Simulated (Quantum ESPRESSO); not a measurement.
# AlAs (F-43m): from Born charge to LO-TO splitting

Wanted: the LO mode of AlAs (F-43m) from the TO mode and the field response.

Calculated with Quantum ESPRESSO 7.5; DFT LDA, scalar-relativistic, plane waves, PseudoDojo norm-conserving pseudopotentials.

### 1. Set-up

The structure is cubic, space group F-43m (No. 216). Conventional cell: a = 5.624 Å, b = 5.624 Å, c = 5.624 Å, α = 90.00°, β = 90.00°, γ = 90.00°. Nearest to Al lie 4 As at 2.44 Å. Nearest to As lie 4 Al at 2.44 Å. Farther neighbours are not listed.

As a file:

```xyz
2
Lattice="-2.8121 0.0000 2.8121 0.0000 2.8121 2.8121 -2.8121 2.8121 0.0000" Properties=species:S:1:pos:R:3 pbc="T T T"
Al    0.0000    0.0000    0.0000
As   -1.4060    1.4060    1.4060
```

This is the cell after its relaxation at this level of theory, not the database cell from which that began.

### 2. What the response run gave

A linear-response run on the relaxed cell, with the response to an electric field; only its zone-centre results are used. Cutoff 80 Ry, k mesh 12×12×12.

The program printed:

```text
[banners, grids, parts of the stress and lines that vanish by symmetry left out]
Program PHONON v.7.5
     Reading xml data from directory:

[...]
Exchange-correlation= PW
                           (   1   4   0   0   0   0   0)
[...]
kinetic-energy cut-off    =      80.0000  Ry
     charge density cut-off    =     320.0000  Ry
     convergence threshold     =      1.0E-18
[...]
Exchange-correlation= PW
                           (   1   4   0   0   0   0   0)
[...]
q = (   0.0000000   0.0000000   0.0000000 )
     25 Sym.Ops. (with q -> -q+G )
     G cutoff =  915.5781  (  29003 G-vectors)     FFT grid: ( 45, 45, 45)
     number of k points=    72
[...]
Mode symmetry, T_d (-43m)  point group:
[...]
Dielectric constant
[...]
End of electric fields calculation
          Dielectric constant in cartesian axis
          (       9.454206415       0.000000000      -0.000000000 )
          (       0.000000000       9.454206415      -0.000000000 )
          (       0.000000000      -0.000000000       9.454206415 )
          Effective charges (d Force / dE) in cartesian axis without acoustic sum rule applied (asr)
           atom    1  Al    Mean Z*:        2.13013
      Ex  (        2.13013       -0.00000        0.00000 )
      Ey  (       -0.00000        2.13013        0.00000 )
      Ez  (       -0.00000        0.00000        2.13013 )
           atom    2  As    Mean Z*:       -2.13690
      Ex  (       -2.13690        0.00000        0.00000 )
      Ey  (        0.00000       -2.13690        0.00000 )
      Ez  (        0.00000        0.00000       -2.13690 )
          Effective charges Sum: Mean:       -0.00678
[...]
Effective charges (d Force / dE) in cartesian axis with asr applied:
           atom    1  Al    Mean Z*:        2.13352
[...]
atom    2  As    Mean Z*:       -2.13352
[...]
Representation #   1 modes #   1   2   3
[...]
End of self-consistent calculation
     Convergence has been achieved
     Representation #   2 modes #   4   5   6
[...]
End of self-consistent calculation
     Convergence has been achieved
[...]
Dielectric constant in cartesian axis
          (       9.454206415       0.000000000      -0.000000000 )
          (       0.000000000       9.454206415      -0.000000000 )
          (       0.000000000      -0.000000000       9.454206415 )
          Effective charges (d Force / dE) in cartesian axis without acoustic sum rule applied (asr)
           atom    1  Al    Mean Z*:        2.13013
      Ex  (        2.13013       -0.00000        0.00000 )
      Ey  (       -0.00000        2.13013        0.00000 )
      Ez  (       -0.00000        0.00000        2.13013 )
           atom    2  As    Mean Z*:       -2.13690
      Ex  (       -2.13690        0.00000        0.00000 )
      Ey  (        0.00000       -2.13690        0.00000 )
      Ez  (        0.00000        0.00000       -2.13690 )
          Effective charges Sum: Mean:       -0.00678
[...]
Effective charges (d Force / dE) in cartesian axis with asr applied:
           atom    1  Al    Mean Z*:        2.13352
[...]
atom    2  As    Mean Z*:       -2.13352
[...]
q = (    0.000000000   0.000000000   0.000000000 )
[...]
freq (    1) =       0.122172 [THz] =       4.075206 [cm-1]
     freq (    2) =       0.122172 [THz] =       4.075206 [cm-1]
     freq (    3) =       0.122172 [THz] =       4.075206 [cm-1]
     freq (    4) =      10.759874 [THz] =     358.910768 [cm-1]
     freq (    5) =      10.759874 [THz] =     358.910768 [cm-1]
     freq (    6) =      10.759874 [THz] =     358.910768 [cm-1]
[...]
Mode symmetry, T_d (-43m)  point group:
     freq (   1-   3) =          4.1  [cm-1]   --> T_2  G_15 P_4   I+R
     freq (   4-   6) =        358.9  [cm-1]   --> T_2  G_15 P_4   I+R

   JOB DONE.
```

```tsv
quantity	value
cell volume Ω (Å³)	44.473
mass of Al (u)	26.982
mass of As (u)	74.922
Born charge of Al, raw (e)	2.130
Born charge of As, raw (e)	-2.137
ε∞	9.454
ω(TO) after the sum rule (cm⁻¹)	358.9
```

### 3. The calculation

The charges must sum to zero over the cell; taking off their mean, -0.003 e, leaves Z* = 2.133 e on Al. In the polar mode Al moves against As, so the reduced mass is μ = 26.98 × 74.92 / 101.90 = 19.837 u.

A longitudinal wave builds up a field that adds to the restoring force: ω(LO)² = ω(TO)² + 4π Z*² / (μ Ω ε∞), in Hartree atomic units. With μ = 36161 electron masses and Ω = 300.12 bohr³ the second term is 5.5748e-07 Ha², or 26853 cm⁻² (1 Ha = 219474.6 cm⁻¹).

So ω(LO) = √(128809 + 26853) = 394.5 cm⁻¹, and by the Lyddane-Sachs-Teller relation ε₀ = ε∞ (ω(LO)/ω(TO))² = 11.43.

### 4. Check against the program

The analysis program adds the same non-analytic term to the full matrix, here for q along (1 0 0).

The program printed:

```text
[banner, memory and clock lines left out]
Program DYNMAT v.7.5

     Reading Dynamical Matrix from file g.dyn
     ...Force constants read
     ...epsilon and Z* read

     Polarizability (A^3 units)
     multiply by 0.261913 for Clausius-Mossotti correction
        29.920177    0.000000    0.000000
         0.000000   29.920177   -0.000000
        -0.000000   -0.000000   29.920177

     IR activities are in (D/A)^2/amu units

# mode   [cm-1]    [THz]      IR
    1     -0.00   -0.0000    0.0000
    2      0.00    0.0000    0.0000
    3      0.00    0.0000    0.0000
    4    358.90   10.7595    5.2939
    5    358.90   10.7595    5.2939
    6    394.54   11.8280    5.2939
```

ε₀ comes from the program's run without a direction of q.

```tsv
quantity	by hand	program
ω(LO) (cm⁻¹)	394.5	394.5
ε₀	11.43	11.43
```

### 5. Summary of results

```yaml
to_mode: 358.9 cm⁻¹
lo_mode: 394.5 cm⁻¹
static_dielectric_constant: 11.43
```

What this shows: The LO mode of AlAs (F-43m) lies at 395 cm⁻¹, 36 cm⁻¹ above the TO mode; the formula meets the program within 0.1 cm⁻¹, as it must for a cubic crystal with one polar mode. ω(LO)² − ω(TO)² goes with Z*²/ε∞: an error of 5 % in ε∞ would move the LO mode by 1.6 cm⁻¹, and semilocal functionals tend to overestimate ε∞. These are harmonic values at zero temperature, at the volume of this functional, for the structure held cubic; stability elsewhere in the zone is no part of this calculation.

Measured cost of this study's runs, whether or not they are used above (LDA, AlAs, 2 atoms, k-mesh 12×12×12, cutoff 80 Ry), on shared hosts:

| program | run | hardware | runs | wall time |
| --- | --- | --- | --- | --- |
| Quantum ESPRESSO's pw.x | SCF | 4 MPI ranks of Arm Neoverse V1 | 1 | 18 s |
| Quantum ESPRESSO's ph.x | phonons by linear response | 4 MPI ranks of Arm Neoverse V1 | 1 | 6.7 min |
| Quantum ESPRESSO's dynmat.x | zone-centre modes, IR and Raman | 1 thread of Arm Neoverse V1 | 2 | 0.46 to 0.48 s each |

Each time is that of one step. Some steps read the files of earlier runs, which need not all be listed here.

[Host names and launcher messages were left out of these logs when they were recorded.]

[Logs are printed without paths, hosts, clocks, repeated set-up lines and the standing remarks that a program may print on its own settings, such as how far it seeks lower states.]

[Hosts, paths, dates, database ids (printed as entryN), source tags and the programs' standing remarks are cut or masked in the printed files.]
